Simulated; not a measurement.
# The (111) face of bcc Ba (12-atom slab): surface electronic structure

Aim: the bands that angle-resolved photoemission would see on the (111) face of bcc Ba (12-atom slab), and the vacuum level. Spin–orbit coupling is left out of the bands unless a step names it.

Calculated with an electronic-structure code; DFT, PBEsol, plane-wave PAW, default files, scalar-relativistic.

The database entry behind the starting cell differs from later determinations by our own check (0.1 to 0.3 % short, probably kX units), so it need not match the best structure at ambient conditions.

## 1. The structure

The structure is cubic, space group Im-3m (No. 229). Conventional cell: a = 5.013 Å, b = 5.013 Å, c = 5.013 Å, α = 90.00°, β = 90.00°, γ = 90.00°. Ba has 8 Ba at 4.34 Å nearest.

## 2. The crystal that the slab is cut from

The crystal itself, as given and without relaxation, is the reference for what the surface changes.

Input file input.yaml:

```yaml
crystal:
  lattice:
    - [-2.5065, 2.5065, 2.5065]
    - [2.5065, -2.5065, 2.5065]
    - [2.5065, 2.5065, -2.5065]
  atoms:
    - { symbol: Ba, position: [0.0, 0.0, 0.0] }
kpoints:
  mp_grid: { grid: [6, 6, 6] }
scf:
  occupations: { method: fermi_dirac, width: 0.05 }
  n_extra_bands: 4
hamiltonian:
  xc: pbesol
  pseudopotentials: { kind: paw }
output:
  forces: true
  stress: true
```

Started as:

```sh
$ dft run input.yaml --threads 4 --pin off --max-ram 12288MiB --backend cpu --events-out ev --progress --plain --runs-dir out
```

Numbers of over 12 decimals in the logs are rounded to 6 here.

The log of the run:

```text
scf.n_extra_bands = 4 over 5 filled bands (N_el = 10.0): the run solves 9 bands
Engine: dft, aarch64-unknown-linux-gnu
Pseudopotentials: kind: paw
Pseudopotential: Ba, paw, valence charge 10, recommended cutoff 420 eV (normal), Ba.paw
Functional definition: PBEsol
  exchange = pbesol_x
  correlation = pbesol_c
Crystal: 1 atoms, lattice volume = 62.989 Å³
Basis set: ecut = 420 eV, 1253 PW (Γ), exchange–correlation on 60×60×60 points (8 copies of the dense FFT grid, shifted against one another)
Bands: 9, of which v1, the nominal top of the filled ones, is band 5 counted from 1 (4 counted from 0)
Symmetry: 48 space group operations
Space group: Im-3m (ITA 229), of the structure as read, at distance tolerance 4.0e-5 Å
k-points: 16 of 216
Non-local potential: Ba, projectors of the file, l = 0: 3, l = 1: 2, l = 2: 2, l = 3: 2
PAW form: soft (Blöchl's): semilocal exchange-correlation on the pseudo side does not see the compensation charge
PAW frozen core: Ba, regenerated for the run's functional, and the local potential with it (the file was generated under x = pbe(κ = 0.804, μ = 0.219515), c = pbe(β = 0.066725))
PAW one-centre angular grid: Ba, 194 points (default); XC on 64 Gauss nodes
Initial density: superposition of atomic densities (neutral atoms: chi_scale 0, normalization atom), corrected by the library's trained network
Initial wavefunctions: pseudopotential atomic-orbital guess
Functional: x = pbesol(κ = 0.804, μ = 0.123457), c = pbesol(β = 0.046)
SCF iter   1: F=—  HF=-5862.596935 eV  |F-HF|=—  |Δ(HF+E_count)|=         —  Δρ=1.66e-3  dr2=1.69e-3  ethr=1.77e-3  ⟨swp⟩=7.4  Hψ=1386  notcnv=0
preconditioner: auto → Kerker (q_TF=auto, 2.008 Å⁻¹)  [metal: Δε(μ)=0.107 eV  Ē_g=2.799 eV  σ=0.050 eV  W_gap=0.42  n_scr=12 (ndim 8)  ℏωp=6.6 eV  f_vac=0.000  D(μ)=1.75/eV (n_scr^D=12)]
SCF iter   2: F=—  HF=-5862.597111 eV  |F-HF|=—  |Δ(HF+E_count)|=   1.75e-4  Δρ=1.03e-3  dr2=7.61e-4  ethr=1.69e-5  ⟨swp⟩=2.5  Hψ=334  notcnv=0
SCF iter   3: F=—  HF=-5862.597039 eV  |F-HF|=—  |Δ(HF+E_count)|=   7.17e-5  Δρ=1.48e-4  dr2=2.20e-5  ethr=7.61e-6  ⟨swp⟩=2.1  Hψ=171  notcnv=0
SCF iter   4: F=—  HF=-5862.597042 eV  |F-HF|=—  |Δ(HF+E_count)|=   3.25e-6  Δρ=5.25e-5  dr2=1.19e-6  ethr=2.20e-7  ⟨swp⟩=2.3  Hψ=213  notcnv=0
iter 5 did not close the SCF: its close was put off for the readings that it lacked (scf_convergence_deferred on its scf_iter line)
SCF iter   5: F=-5862.597043 eV  HF=-5862.597043 eV  |F-HF|=3.43e-8  |Δ(HF+E_count)|=   1.03e-6  Δρ=8.85e-6  dr2=6.25e-8  ethr=1.19e-8  ⟨swp⟩=2.7  Hψ=208  notcnv=0
SCF iter   6: F=-5862.597043 eV  HF=-5862.597043 eV  |F-HF|=2.01e-9  |Δ(HF+E_count)|=   3.54e-8  Δρ=2.13e-6  dr2=3.56e-9  ethr=6.25e-10  ⟨swp⟩=2.8  Hψ=518  notcnv=0
SCF 1 converged in 6 iterations: F = -5862.597043 eV  dr2 = 3.56e-9
  greatest PAW one-centre occupation: 0.959 electrons in one spin orbital (limit 2), on the Ba atom at site 0 (counted from 0), in its partial waves of l = 0
SCF converged after 6 iterations
Free energy (F): -5862.597043 eV
Harris-Foulkes:  -5862.597043 eV  (|F-HF|=2.01e-9)
Internal energy: -5862.582734 eV  (E = F + TS)
E sigma→0 (E₀):  -5862.589889 eV
Entropy (-TS):   -0.014309 eV (-14.309 meV/atom)
Fermi energy:    5.747225 eV
--- Per-component energies (eV) ---
  E_band       = -85.774656
  E_kinetic    = 166.317031
  E_local      = -378.265006  (includes V_loc(G=0)·N_el)
  E_nonlocal   = 58.414817
  E_hartree    = 118.927817
  E_xc         = -164.986110
  E_vxc        = -133.138736  (∫ρ·V_xc dr)
  E_paw        = -5140.464961  (= ΣΔE_a)
  E_vpaw       = -36.958609  (= ΣTr[D̂ρ^β])
  E_aug_tail   = -0.000002  (compensation charges beyond the density's cutoff)
  E_ewald      = -522.677753
  E_core_change = 0.151433  (= ΣΔE_core)
  E_smearing   = -0.014309  (= −TS)
  E_closure    = 0.000000  (closes the sum)
  Σ components = -5862.597043   (vs F -5862.597043, Δ=0.00e0)
--- Forces (eV/Å), atoms counted from 1 ---
  atom   1  Ba     0.00000000    -0.00000000     0.00000000
  max |Σ_I F_I| component: 2.47e-32 eV/Å
--- Stress (GPa, compression-positive) ---
       -0.568943       0.000000      -0.000000
        0.000000      -0.568943      -0.000000
       -0.000000      -0.000000      -0.568943
  P = ⅓ Tr σ = -0.5689 GPa (-5.689 kbar)
```

Wall time 0.41 s (4 threads of Arm Neoverse V1, shared host); peak memory 0.29 GiB.

Numbers from this step:

```
free energy             : -5862.5970 eV
energy at zero smearing : -5862.5899 eV
smearing term TS        : 0.01431 eV
Fermi energy            : 5.747 eV
symmetry operations     : 48
pressure                : -0.5689 GPa
```

The run ends at a pressure of -0.57 GPa.

## 3. Relaxation

System of this step: Ba. The cell holds 12 atoms: 12 Ba. Its edges and angles: a = 7.089 Å, b = 7.089 Å, c = 31.918 Å, α = 90.0°, β = 90.0°, γ = 60.0°. It derives from Ba. How the cell was made: stoichiometric; both faces alike. Regions: L1, 1 atom (1 Ba); L2, 1 atom (1 Ba); L3, 1 atom (1 Ba); mid, 2 atoms (2 Ba); rest, 7 atoms (7 Ba). Vacuum lies along c.

Levels and vacuum steps follow bond lengths, so the atoms are relaxed first. 4 atoms are held to stand for the bulk.

Input file input.yaml:

```yaml
crystal:
  lattice:
    - [7.0894525882, 0.0, 0.0]
    - [3.5447262941, 6.1396460403, 0.0]
    - [0.0, 0.0, 31.918412947]
  atoms:
    - { symbol: Ba, position: [0.0, 0.0, 0.749360972] }
    - { symbol: Ba, position: [0.333333333, 0.333333333, 0.704022613] }
    - { symbol: Ba, position: [0.666666667, 0.666666667, 0.658684255] }
    - { symbol: Ba, position: [0.0, 0.0, 0.613345896] }
    - { symbol: Ba, position: [0.333333333, 0.333333333, 0.568007538] }
    - { symbol: Ba, position: [0.666666667, 0.666666667, 0.522669179] }
    - { symbol: Ba, position: [0.0, 0.0, 0.477330821] }
    - { symbol: Ba, position: [0.333333333, 0.333333333, 0.431992462] }
    - { symbol: Ba, position: [0.666666667, 0.666666667, 0.386654104] }
    - { symbol: Ba, position: [0.0, 0.0, 0.341315745] }
    - { symbol: Ba, position: [0.333333333, 0.333333333, 0.295977387] }
    - { symbol: Ba, position: [0.666666667, 0.666666667, 0.250639028] }
kpoints:
  mp_grid: { grid: [6, 6, 1] }
scf:
  occupations: { method: fermi_dirac, width: 0.05 }
  n_extra_bands: 11
hamiltonian:
  xc: pbesol
  pseudopotentials: { kind: paw }
output:
  forces: true
  write_potential: true
  volumetric_format: []
relax:
  f_tol: 0.03
  max_steps: 45
  constraints: [{ sites: [4, 5, 6, 7] }]
```

The log of the run:

```text
[...]
Crystal: 12 atoms, lattice volume = 1389.304 Å³
Basis set: ecut = 420 eV, 27113 PW (Γ), exchange–correlation on 96×96×432 points (8 copies of the dense FFT grid, shifted against one another)
Bands: 71, of which v1, the nominal top of the filled ones, is band 60 counted from 1 (59 counted from 0)
Symmetry: 12 space group operations
[...]
k-points: 7 of 36
[...]
SCF iter   1: F=—  HF=-70348.754852 eV  |F-HF|=—  |Δ(HF+E_count)|=         —  Δρ=1.37e-3  dr2=2.87e-1  ethr=1.77e-3  ⟨swp⟩=21.9  Hψ=3887  notcnv=0
[...]
SCF iter   6: F=-70348.755065 eV  HF=-70348.755066 eV  |F-HF|=1.04e-6  |Δ(HF+E_count)|=   2.46e-6  Δρ=4.39e-6  dr2=2.25e-6  ethr=1.87e-8  ⟨swp⟩=21.1  Hψ=6287  notcnv=0
SCF 1 converged in 6 iterations: F = -70348.755065 eV  dr2 = 2.25e-6
  Residual-converged pass: ⟨swp⟩=1.6  Hψ=529  notcnv=0  max |occ|·‖R‖ = 7.0e-9 eV (tolerance 1.0e-8 eV)  dr2=2.25e-6  dr2_onsite=1.18e-8  max |Δocc| = 1.5e-11
[...]
relax step   1: F+E_penalty+E_count = -70348.75506523 eV  Δ(F+E_penalty+E_count) = +0.000e0 eV  max|allowed force component| = 3.031e-1 eV/Å  Δτ_max = 0.0000 Å  (6 SCF iters, dr2 threshold 2.25e-5 eV, accepted)
[...]
iter 1 solved again at ethr=1.28e-4 eV; its pass at ethr=3.10e-3 eV (dr2=1.53e-1 eV) is discarded
[...]
SCF iter   6: F=-70348.835329 eV  HF=-70348.835332 eV  |F-HF|=2.62e-6  |Δ(HF+E_count)|=   3.82e-7  Δρ=7.97e-6  dr2=4.11e-6  ethr=4.79e-9  ⟨swp⟩=18.6  Hψ=6059  notcnv=0
SCF 2 converged in 6 iterations: F = -70348.835329 eV  dr2 = 4.11e-6
relax step   2: F+E_penalty+E_count = -70348.83532890 eV  Δ(F+E_penalty+E_count) = -8.026e-2 eV  max|allowed force component| = 1.994e-1 eV/Å  Δτ_max = 0.1311 Å  (6 SCF iters, dr2 threshold 5.74e-6 eV, accepted)
SCF iter   1: F=—  HF=-70348.913282 eV  |F-HF|=—  |Δ(HF+E_count)|=         —  Δρ=1.38e-3  dr2=2.40e-1  ethr=3.01e-3  ⟨swp⟩=6.7  Hψ=1399  notcnv=0
[...]
SCF iter   7: F=-70348.891785 eV  HF=-70348.891786 eV  |F-HF|=4.79e-7  |Δ(HF+E_count)|=   3.55e-8  Δρ=3.20e-6  dr2=7.09e-7  ethr=2.07e-9  ⟨swp⟩=17.3  Hψ=5507  notcnv=0
SCF 3 converged in 7 iterations: F = -70348.891785 eV  dr2 = 7.09e-7
relax step   3: F+E_penalty+E_count = -70348.89178541 eV  Δ(F+E_penalty+E_count) = -5.646e-2 eV  max|allowed force component| = 3.112e-2 eV/Å  Δτ_max = 0.1925 Å  (7 SCF iters, dr2 threshold 2.48e-6 eV, accepted)
SCF iter   1: F=—  HF=-70348.892419 eV  |F-HF|=—  |Δ(HF+E_count)|=         —  Δρ=1.83e-4  dr2=1.71e-2  ethr=2.78e-5  ⟨swp⟩=4.1  Hψ=946  notcnv=0
[...]
SCF iter   6: F=-70348.892388 eV  HF=-70348.892388 eV  |F-HF|=8.06e-9  |Δ(HF+E_count)|=   3.35e-8  Δρ=7.44e-7  dr2=2.23e-8  ethr=8.33e-11  ⟨swp⟩=15.4  Hψ=4326  notcnv=0
SCF 4 converged in 6 iterations: F = -70348.892388 eV  dr2 = 2.23e-8
relax step   4: F+E_penalty+E_count = -70348.89238771 eV  Δ(F+E_penalty+E_count) = -6.023e-4 eV  max|allowed force component| = 6.913e-3 eV/Å  Δτ_max = 0.0244 Å  (6 SCF iters, accepted)
NSCF: frozen V_eff on 7 k-points
the band table was solved once a step of the walk had ended and its energy, with any forces and stress, was formed, with the checks that follow a solve (2711 applications of the Hamiltonian). They found nothing against the state; the energy, forces and stress were not computed again (output.eigenvalues in the input reference)
WARN: The output density's exchange-correlation potential varies sharply where the density is thin. Do not read a vacuum level from v_tot or v_xc, or from such a field of the output density. On a cell that repeats whose density bears no net charge and no dipole along the vacuum's axis use v_es (v_loc + v_h of the components); under efield.dipole_correction with no amplitude use v_es + v_field, which holds any externa [...]
SCF converged after 6 iterations
Free energy (F): -70348.892388 eV
[...]
Internal energy: -70348.756491 eV  (E = F + TS)
E sigma→0 (E₀):  -70348.824439 eV
Entropy (-TS):   -0.135897 eV (-11.325 meV/atom)
Fermi energy:    2.092590 eV
[...]
--- Forces (eV/Å), atoms counted from 1 ---
  atom   1  Ba    -0.00000000    -0.00000000    -0.00476604
  atom   2  Ba    -0.00000000    -0.00000000     0.00272082
  atom   3  Ba     0.00000000     0.00000000    -0.00122615
  atom   4  Ba    -0.00000000     0.00000000     0.00691314
  atom   5  Ba    -0.00000000    -0.00000000    -0.22294664
  atom   6  Ba    -0.00000000    -0.00000000     0.00303622
  atom   7  Ba     0.00000000     0.00000000    -0.00303622
  atom   8  Ba     0.00000000     0.00000000     0.22294664
  atom   9  Ba    -0.00000000    -0.00000000    -0.00691314
  atom  10  Ba    -0.00000000    -0.00000000     0.00122615
  atom  11  Ba    -0.00000000     0.00000000    -0.00272082
  atom  12  Ba     0.00000000     0.00000000     0.00476604
  max |Σ_I F_I| component: 1.30e-17 eV/Å
--- Band table (eV; the first three rows and the last of 7) ---
  k-point 0: bands = [... 56 lower, 1.8440, 2.1890, 2.1890, 2.1937, 2.3410, 2.3456, 2.4356, 2.4356, ... 7 higher]
  k-point 1: bands = [... 56 lower, 1.8772, 1.9352, 1.9679, 2.0475, 2.1428, 2.2621, 2.3414, 2.4212, ... 7 higher]
  k-point 2: bands = [... 56 lower, 1.7008, 1.8433, 1.9171, 1.9850, 2.1695, 2.1874, 2.2574, 2.4455, ... 7 higher]
  k-point 6: bands = [... 56 lower, 1.5647, 1.6574, 1.6574, 1.6683, 2.2488, 2.2488, 2.5265, 2.5638, ... 7 higher]
--- Relaxed structure (4 steps of the walk, 4 accepted, 0 SCFs on fresh bases) ---
  F+E_penalty+E_count = -70348.89238771 eV   max|allowed force component| = 6.913e-3 eV/Å
  atoms:
    - { symbol: Ba, position: [0, 0, 0.743563] }
    - { symbol: Ba, position: [0.333333, 0.333333, 0.693584] }
    - { symbol: Ba, position: [0.666667, 0.666667, 0.660676] }
    - { symbol: Ba, position: [0, 0, 0.612998] }
    - { symbol: Ba, position: [0.333333, 0.333333, 0.568008] }
    - { symbol: Ba, position: [0.666667, 0.666667, 0.522669179] }
    - { symbol: Ba, position: [0.0, 0.0, 0.477330821] }
    - { symbol: Ba, position: [0.333333, 0.333333, 0.431992462] }
    - { symbol: Ba, position: [0.666667, 0.666667, 0.387002] }
    - { symbol: Ba, position: [0, 0, 0.339324] }
    - { symbol: Ba, position: [0.333333, 0.333333, 0.306416] }
    - { symbol: Ba, position: [0.666667, 0.666667, 0.256437] }
```

The job ended after 62 s (4 threads; peak memory 2.8 GiB).

The steps of the relaxation:

```tsv
step	energy less that of the first step (eV)	largest force component (eV/Å)
1	0.0000	0.3031
2	-0.0803	0.1994
3	-0.1367	0.0311
4	-0.1373	0.0069
```

The run keeps the 12 symmetry operations that it works with, so distortions that break them were not tested.

The atoms that moved most (Å):

```tsv
atom	dx	dy	dz	length
Ba2	0.000	0.000	-0.333	0.333
Ba11	0.000	0.000	0.333	0.333
Ba12	0.000	0.000	0.185	0.185
Ba1	0.000	0.000	-0.185	0.185
Ba3	0.000	0.000	0.064	0.064
Ba10	0.000	0.000	-0.064	0.064
Ba9	0.000	0.000	0.011	0.011
Ba4	0.000	0.000	-0.011	0.011
```

This step gave:

- free energy: -70348.8924 eV
- energy at zero smearing: -70348.8244 eV
- smearing term TS: 0.1359 eV
- Fermi energy: 2.093 eV
- symmetry operations: 12
- work function, upper face: 2.401 eV
- work function, lower face: 2.401 eV

The relaxation ends 11 meV an atom lower, with a largest force component of 0.0069 eV/Å on the free atoms.

(Continued in part 2 of 3.)

[Logs are printed without paths, hosts, clocks, repeated set-up lines and the standing remarks that a program may print on its own settings, such as how far it seeks lower states.]

[Hosts, paths, dates, database ids (printed as entryN), source tags and the programs' standing remarks are cut or masked in the printed files.]

[Maps of the electrostatic potential energy from the program leave out the sawtooth potential of an applied field or a dipole correction, so their vacuum need not be flat; work functions include it.]
